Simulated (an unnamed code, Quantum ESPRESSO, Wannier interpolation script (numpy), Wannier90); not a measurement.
# Berry curvature and Hall response of MnSi, part 3 of 4

Wanted: a Wannier model of MnSi with spin–orbit coupling, checked against the run, and its Hall response.

Quantum ESPRESSO and Wannier90; PBE, plane waves, spinors with spin–orbit coupling; Wannier interpolation.

So far. Step 2 (The state with spin–orbit coupling): The largest moment ends at 1.1 μB, far under the largest typed one.

The database entry behind the starting cell differs from later determinations by our own check (0.1 to 0.3 % short, probably kX units), so it need not match the best structure at ambient conditions.

## 9. Interpolation on dense meshes

Level of this step: Wannier interpolation of PBE plane-wave DFT on spinors with spin-orbit coupling, PseudoDojo norm-conserving fully relativistic potentials; rigid bands, intrinsic parts; majority spin along the axis (Wannier interpolation script (numpy)).

Now the model is summed over the zone. Several meshes show the convergence; the finer ones use the symmetry of the state to skip equivalent points.

A script takes Wannier90's subspace and gauge as they are, with no iterations of its own, and reads the exact spin matrices. Pairs of states closer than 0.02 eV are damped in the spin and orbital sums (the key broadening serves the optics alone). Meshes are rounded to multiples of the Wannier mesh, and the results are averaged over the point group, which imposes its zeros and equalities. Vectors are given as (σ_yz, σ_zx, σ_xy). The axis is that of the majority spin, which the programs print as a positive magnetization (up less down electrons); the magnetic moment of electrons points against their spin, so papers that count along it give the other sign.

berry.in reads:

```
seed = w
model = wannier90
reduce_mesh = true
fermi_energy = 15.84415
temperature = 300
threads = 8
electrons = 44
moments = 0.000 0.002 1.079  -0.000 -0.002 1.079  -0.000 0.002 1.079  0.000 -0.002 1.079  -0.000 0.000 -0.051  0.000 -0.000 -0.051  0.000 0.000 -0.051  -0.000 -0.000 -0.051
meshes = 15 15 15  30 30 30  45 45 45
outer_window = 2.74 55.01
frozen_window = 2.74 17.84
broadening = 0.1
plane = -0.5 -0.0 -0.5  1 0 0  0 0 1
plane_points = 61
node_window = 0.2
node_mesh = 10
```

Run with:

```
$ python berry.py berry.in
```

The log of the run:

```text
Wannier interpolation of Berry-phase quantities

 bands 210, functions 104, k-points 27 (3 3 3), neighbours 6
 states in the outer window: 202 to 209; frozen: 54 to 55
 subspace: Omega_I = 68.1728 A^2 [...]; least singular value of the projections 2.27e-01; [...]; share on the trial orbitals 0.9083
 total spread 79.3891 A^2
   n      centre (A)                     spread (A^2)
   1    0.0782    0.0901    0.0951     0.9773
   2    0.0668    0.0758    0.0855     0.9560
   3    0.1980    0.5998    1.4308     0.9759
   4    0.1791    0.5991    1.4419     0.9788
   5    1.4363    0.2066    0.6023     0.9720
   6    1.4514    0.1941    0.6043     0.9732
[...]
sums are averaged over 4 operations of the point group (2 with time reversal)
 Fermi level of the model for 44 electrons at 300 K: 15.8089 eV (-35 meV from the typed one)
 model ready after 38 s

 anomalous Hall conductivity at the Fermi level (S/cm)
   mesh            T = 0: yz          zx          xy    |  T: yz          zx          xy       seconds   points summed
   15   15   15          0.0         0.0      -474.0  |         0.0         0.0      -176.0      19.7      3375
   30   30   30          0.0         0.0      -187.1  |         0.0         0.0      -196.7      54.4      9720
   45   45   45          0.0         0.0      -163.8  |         0.0         0.0      -169.4     148.7     25920
 mesh 15 15 15: spin Hall z:xy x:yz y:zx     -85.9       9.8       1.1; orbital    2265.2    2333.9    2326.3; Nernst   0.000   0.000  -0.562
 mesh 30 30 30: spin Hall z:xy x:yz y:zx     -86.7       7.5      -0.7; orbital    2307.6    2315.5    2308.4; Nernst   0.000   0.000  -1.022
 mesh 45 45 45: spin Hall z:xy x:yz y:zx     -86.0       7.3      -0.7; orbital    2303.9    2318.0    2306.7; Nernst   0.000   0.000  -0.443
 largest part removed by the averaging on the shifted mesh 15 15 15 (noise of model and mesh): ahc 37, shc 12, ohc 81

 at the Fermi level, T = 300 K: states below 44.000, density of states 3.947 /eV a cell
 anomalous Nernst conductivity yz zx xy (A/(m K)):     0.000     0.000    -0.443
 plasma energies xx yy zz (eV):    2.244    2.253    2.234
 spin moment of the model (muB):    0.000    0.000    4.009
 orbital moment about the atoms (muB):   0.0000   0.0000   0.1247
 spin Hall conductivity ((hbar/e) S/cm); rows current, columns field
   x         0.0        0.0        0.0
             0.0        0.0        7.3
             0.0       23.1        0.0
   y         0.0        0.0       21.8
             0.0        0.0        0.0
            -0.7        0.0        0.0
   z         0.0      -86.0        0.0
            86.1        0.0        0.0
             0.0        0.0        0.0
 orbital (atom-centred) Hall conductivity ((hbar/e) S/cm); rows current, columns field
   x         0.0        0.0        0.0
             0.0        0.0     2318.0
             0.0    -2367.9        0.0
   y         0.0        0.0    -2367.9
             0.0        0.0        0.0
          2306.7        0.0        0.0
   z         0.0     2303.9        0.0
         -2378.6        0.0        0.0
             0.0        0.0        0.0
 Berry curvature dipole D_ab:   0.1990   0.0000   0.0000   0.0000  -0.0306   0.0000   0.0000   0.0000  -0.0518

[...]
curvature map on 61 x 61 points: largest |Omega| x y z (A^2)       83.9        5.4       83.7

 touching points of neighbouring bands within 0.2 eV: 40 found (85 s; the search isn't exhaustive)
    k (fractional)              lower band  E-EF (eV)  Chern number
  -0.4868   0.4244  -0.4907       43       0.103 line or unresolved
  -0.2559   0.3602   0.2269       45       0.155 line or unresolved
  -0.4996  -0.4350   0.3232       45       0.067 line or unresolved
   0.2749   0.2854  -0.2904       45       0.144 line or unresolved
  -0.4930  -0.4662  -0.2708       45      -0.028 line or unresolved
   0.2517  -0.3624   0.2292       45       0.162 line or unresolved
   0.3031   0.2590  -0.2844       45       0.140 line or unresolved
   0.4358  -0.4978   0.4695       43       0.117 line or unresolved
  -0.2804  -0.0016   0.4200       46       0.193 line or unresolved
  -0.4712  -0.4979   0.3885       43       0.072 line or unresolved
  -0.2794  -0.2842  -0.2883       45       0.149 line or unresolved
   0.1548   0.2431   0.1828       44       0.145 line or unresolved
  -0.4971  -0.2773   0.0227       45       0.145 line or unresolved
  -0.1896   0.4988   0.4296       45      -0.115 line or unresolved
  -0.3009   0.2553  -0.2885       45       0.145 line or unresolved
  -0.3674  -0.3721   0.2377       44      -0.059 line or unresolved
  -0.3243  -0.4981   0.2753       45       0.116 line or unresolved
   0.0920   0.3477   0.4892       45      -0.024 line or unresolved
   0.3016  -0.1925  -0.3016       45       0.138 line or unresolved
   0.2281  -0.4954   0.3362       45       0.081 line or unresolved
   0.4986   0.3641  -0.0300       45      -0.077 line or unresolved
   0.3292  -0.0005  -0.2843       45       0.129 line or unresolved
  -0.1669  -0.2414   0.1701       44       0.145 line or unresolved
   0.3012  -0.2536  -0.2876       45       0.145 line or unresolved
  -0.4973  -0.0054   0.1091       45       0.140 line or unresolved
  -0.2542  -0.3552   0.2306       45       0.156 line or unresolved
  -0.3585   0.2430  -0.3555       44      -0.040       -1
   0.3692   0.3784  -0.2209       44      -0.067       -1
   0.2375   0.0026  -0.2699       44       0.097 line or unresolved
  -0.2993  -0.1471  -0.3143       45       0.130 line or unresolved
  -0.3613  -0.2387  -0.3590       44      -0.044       -1
  -0.4642  -0.4696  -0.3777       44       0.088       +1
   0.4388   0.4612   0.3639       44       0.074       +1
   0.3736   0.2436   0.3620       44      -0.050       -1
   0.2468  -0.3523  -0.3628       44      -0.033       -1
  -0.3665  -0.4983   0.3737       43      -0.028 line or unresolved
  -0.0525   0.1090   0.4977       45       0.142 line or unresolved
  -0.3600   0.3716  -0.2342       44      -0.051       -1
   0.3250   0.3238   0.3216       44       0.024       +1
  -0.2393  -0.0013  -0.1268       44       0.185 line or unresolved

 done after 414 s
```

Wall time 6.9 min (8 threads of Arm Neoverse V1, shared host); peak memory 1.5 GiB; 36 min of CPU time.

Counting electrons on the dense mesh moves the Fermi energy by -35 meV from the typed one; the mesh and smearing of the self-consistent run and the miss of the model all enter. All sums of the script use the moved value.

The model follows the run's bands within 1.5 eV of the Fermi energy to 18 meV r.m.s. and 90 meV at worst, inside the 50 and 400 meV that were set as limits.

On the meshes from coarse to fine the Hall conductivity along the spin axis at 300 K reads -176, -197 and -169 S/cm. The last step changes it by about 16 %, so the sum is not converged.

On the meshes from coarse to fine the spin Hall component z:xy at 300 K reads -86, -87 and -86 (hbar/e) S/cm. The last step changes it by under 1 %, so at the Fermi energy the sum has settled for this model.

T = 300 K, mesh [45, 45, 45]. Anomalous Hall conductivity, xy against shift of the Fermi energy, zero at the neutral filling:

| shift of the Fermi energy (eV) | anomalous Hall conductivity, xy (S/cm) |
| --- | --- |
| -1.50 | -17.3 |
| -1.40 | 26.6 |
| -1.30 | 263 |
| -1.20 | 263 |
| -1.10 | 197 |
| -1.00 | -116 |
| -0.90 | -191 |
| -0.80 | -88.8 |
| -0.65 | -119 |
| -0.55 | -318 |
| -0.45 | -320 |
| -0.35 | -205 |
| -0.25 | -225 |
| -0.15 | -216 |
| -0.05 | -212 |
| 0.00 | -169 |
| 0.05 | -157 |
| 0.15 | -59.5 |
| 0.25 | 49.3 |
| 0.35 | 48.1 |
| 0.45 | 37.4 |
| 0.55 | 6.4 |
| 0.65 | 12.2 |
| 0.80 | 33 |
| 0.90 | 63.7 |
| 1.00 | 36.2 |
| 1.10 | 44.2 |
| 1.20 | -33.6 |
| 1.30 | -138 |
| 1.40 | -45.1 |
| 1.50 | -24.3 |

T = 300 K, mesh [45, 45, 45]. Table of spin Hall conductivity, z:xy by shift of the Fermi energy, zero at the neutral filling:

| shift of the Fermi energy (eV) | spin Hall conductivity, z:xy ((hbar/e) S/cm) |
| --- | --- |
| -1.50 | -208 |
| -1.40 | -278 |
| -1.30 | -180 |
| -1.20 | -133 |
| -1.10 | -76 |
| -1.00 | -38 |
| -0.90 | -13.8 |
| -0.80 | 9.8 |
| -0.65 | -106 |
| -0.55 | -167 |
| -0.45 | -174 |
| -0.35 | -110 |
| -0.25 | -97.9 |
| -0.15 | -99.4 |
| -0.05 | -106 |
| 0.00 | -86 |
| 0.05 | -66.7 |
| 0.15 | -14.8 |
| 0.25 | 27.2 |
| 0.35 | 21.8 |
| 0.45 | 18.7 |
| 0.55 | 11.6 |
| 0.65 | 24.9 |
| 0.80 | 38.9 |
| 0.90 | 46.7 |
| 1.00 | 25.1 |
| 1.10 | 33.4 |
| 1.20 | 37.4 |
| 1.30 | 56.1 |
| 1.40 | 29.2 |
| 1.50 | 23.9 |

The orbital current is built from atom-centred L of all projected shells; its size, and at times its sign, hang on that choice and on the model.

T = 300 K, mesh [45, 45, 45]. The orbital Hall conductivity, z:xy by shift of the Fermi energy, zero at the neutral filling:

| shift of the Fermi energy (eV) | orbital Hall conductivity, z:xy ((hbar/e) S/cm) |
| --- | --- |
| -1.50 | 2701 |
| -1.40 | 2570 |
| -1.30 | 2291 |
| -1.20 | 2064 |
| -1.10 | 2054 |
| -1.00 | 2242 |
| -0.90 | 2307 |
| -0.80 | 2377 |
| -0.65 | 2470 |
| -0.55 | 2389 |
| -0.45 | 2280 |
| -0.35 | 2073 |
| -0.25 | 1901 |
| -0.15 | 1951 |
| -0.05 | 2200 |
| 0.00 | 2304 |
| 0.05 | 2345 |
| 0.15 | 2236 |
| 0.25 | 1985 |
| 0.35 | 1808 |
| 0.45 | 1744 |
| 0.55 | 1650 |
| 0.65 | 1467 |
| 0.80 | 1563 |
| 0.90 | 1969 |
| 1.00 | 1995 |
| 1.10 | 1552 |
| 1.20 | 1337 |
| 1.30 | 1346 |
| 1.40 | 1334 |
| 1.50 | 1281 |

Sign(Ω) log10(1 + |Ω|/Å²), Ω along z of the filled states over k along [1.0, 0.0, 0.0] and k along [0.0, 0.0, 1.0].

Ten even steps from '0' (-1.71) to '9' (1.57), each cell a mean:
```
444445444444554444444555455544
444454333444433333344433464444
444463233333333333333332354444
334441223333333333333322144444
332100123333333333333321002233
333222433333333333333334123333
333333333344444444443333333333
333333444444444455554443333333
333334455555555555555554433333
333344566655555555556665443333
444455555555555555555555544444
566555554455555555554445555555
666665544444555555544445566666
666666655445555555554556666666
666666666555555555556666666666
666667666666666666666666676666
667778666666666666666666777766
777899776666667766666677998777
666679877666777777666778976666
555567776666677766666677755555
555557766666666666666667655555
555556655555555555555566555555
```
Columns: k along [1.0, 0.0, 0.0] from -0.5 to 0.5; rows upwards: k along [0.0, 0.0, 1.0] from -0.5 to 0.5.

Touching points found near the Fermi energy:

| k1 | k2 | k3 | lower band of the model | E - EF (eV) | Chern number (0: line or unresolved) |
| --- | --- | --- | --- | --- | --- |
| -0.4868 | 0.4244 | -0.4907 | 43 | 0.103 | 0 |
| -0.2559 | 0.3602 | 0.2269 | 45 | 0.155 | 0 |
| -0.4996 | -0.435 | 0.3232 | 45 | 0.067 | 0 |
| 0.2749 | 0.2854 | -0.2904 | 45 | 0.144 | 0 |
| -0.493 | -0.4662 | -0.2708 | 45 | -0.028 | 0 |
| 0.2517 | -0.3624 | 0.2292 | 45 | 0.162 | 0 |
| 0.3031 | 0.259 | -0.2844 | 45 | 0.14 | 0 |
| 0.4358 | -0.4978 | 0.4695 | 43 | 0.117 | 0 |
| -0.2804 | -0.0016 | 0.42 | 46 | 0.193 | 0 |
| -0.4712 | -0.4979 | 0.3885 | 43 | 0.072 | 0 |
| -0.2794 | -0.2842 | -0.2883 | 45 | 0.149 | 0 |
| 0.1548 | 0.2431 | 0.1828 | 44 | 0.145 | 0 |
| -0.4971 | -0.2773 | 0.0227 | 45 | 0.145 | 0 |
| -0.1896 | 0.4988 | 0.4296 | 45 | -0.115 | 0 |
| -0.3009 | 0.2553 | -0.2885 | 45 | 0.145 | 0 |
| -0.3674 | -0.3721 | 0.2377 | 44 | -0.059 | 0 |
| -0.3243 | -0.4981 | 0.2753 | 45 | 0.116 | 0 |
| 0.092 | 0.3477 | 0.4892 | 45 | -0.024 | 0 |
| 0.3016 | -0.1925 | -0.3016 | 45 | 0.138 | 0 |
| 0.2281 | -0.4954 | 0.3362 | 45 | 0.081 | 0 |
| 0.4986 | 0.3641 | -0.03 | 45 | -0.077 | 0 |
| 0.3292 | -5.00e-4 | -0.2843 | 45 | 0.129 | 0 |
| -0.1669 | -0.2414 | 0.1701 | 44 | 0.145 | 0 |
| 0.3012 | -0.2536 | -0.2876 | 45 | 0.145 | 0 |
| -0.4973 | -0.0054 | 0.1091 | 45 | 0.14 | 0 |
| -0.2542 | -0.3552 | 0.2306 | 45 | 0.156 | 0 |
| -0.3585 | 0.243 | -0.3555 | 44 | -0.04 | -1 |
| 0.3692 | 0.3784 | -0.2209 | 44 | -0.067 | -1 |
| 0.2375 | 0.0026 | -0.2699 | 44 | 0.097 | 0 |
| -0.2993 | -0.1471 | -0.3143 | 45 | 0.13 | 0 |
| -0.3613 | -0.2387 | -0.359 | 44 | -0.044 | -1 |
| -0.4642 | -0.4696 | -0.3777 | 44 | 0.088 | 1 |
| 0.4388 | 0.4612 | 0.3639 | 44 | 0.074 | 1 |
| 0.3736 | 0.2436 | 0.362 | 44 | -0.05 | -1 |
| 0.2468 | -0.3523 | -0.3628 | 44 | -0.033 | -1 |
| -0.3665 | -0.4983 | 0.3737 | 43 | -0.028 | 0 |
| -0.0525 | 0.109 | 0.4977 | 45 | 0.142 | 0 |
| -0.36 | 0.3716 | -0.2342 | 44 | -0.051 | -1 |
| 0.325 | 0.3238 | 0.3216 | 44 | 0.024 | 1 |
| -0.2393 | -0.0013 | -0.1268 | 44 | 0.185 | 0 |

Lorentzian half width 0.1 eV; sound only where both levels lie in the frozen window. Table of interband conductivity by photon energy:

| photon energy (eV) | Re xx (S/cm) | Re yy (S/cm) | Re zz (S/cm) | Re xy (S/cm) | Im xy (S/cm) |
| --- | --- | --- | --- | --- | --- |
| 0.0000 | 1660 | 1660 | 1730 | -126 | 0 |
| 0.2500 | 2416 | 2409 | 2414 | -91 | -63 |
| 0.5000 | 2161 | 2159 | 2158 | -53 | -25 |
| 0.7500 | 2272 | 2266 | 2283 | -68 | -20 |
| 1.0000 | 2783 | 2770 | 2780 | -76 | -50 |
| 1.2500 | 3769 | 3787 | 3777 | -44 | -76 |
| 1.5000 | 4005 | 4021 | 4001 | -33 | -69 |
| 1.7500 | 4721 | 4714 | 4711 | 13 | -51 |
| 2.0000 | 5391 | 5414 | 5422 | -6 | -37 |
| 2.2500 | 5436 | 5440 | 5451 | -1 | -20 |
| 2.5000 | 5833 | 5844 | 5831 | -37 | -25 |
| 2.7500 | 5042 | 5043 | 5067 | -7 | -41 |
| 3.0000 | 4960 | 4957 | 4989 | -13 | -41 |
| 3.2500 | 4462 | 4461 | 4476 | 16 | -34 |
| 3.5000 | 4248 | 4248 | 4257 | 4 | -3 |
| 3.7500 | 4433 | 4445 | 4463 | -21 | -1 |
| 4.0000 | 4367 | 4362 | 4354 | -8 | -26 |
| 4.2500 | 4602 | 4581 | 4581 | -8 | 0 |
| 4.5000 | 5030 | 5035 | 5022 | -36 | -19 |
| 4.7500 | 5355 | 5384 | 5355 | -22 | -41 |
| 5.0000 | 5787 | 5768 | 5773 | -7 | -34 |
| 5.2500 | 6346 | 6312 | 6316 | -5 | -30 |
| 5.5000 | 7116 | 7097 | 7092 | -1 | -24 |
| 5.7500 | 7573 | 7549 | 7542 | -12 | -21 |
| 6.0000 | 7881 | 7885 | 7882 | -27 | -29 |

[end of part 3 of 4]

[Logs and program files are shortened in this print: banners, set-up blocks, solver, clock and traceback lines can be left out without a mark of their own.]

[Logs are printed without paths, hosts, clocks, repeated set-up lines and the standing remarks that a program may print on its own settings, such as how far it seeks lower states.]

[Hosts, paths, dates, database ids (printed as entryN), source tags and the programs' standing remarks are cut or masked in the printed files.]

[Where a cell is said to come from a database of computed structures, the database is the Materials Project.]

[Lattice constants of own cells that a recipe calls measured were typed without a cited source.]

[This study's Quantum ESPRESSO runs used version 7.5.]
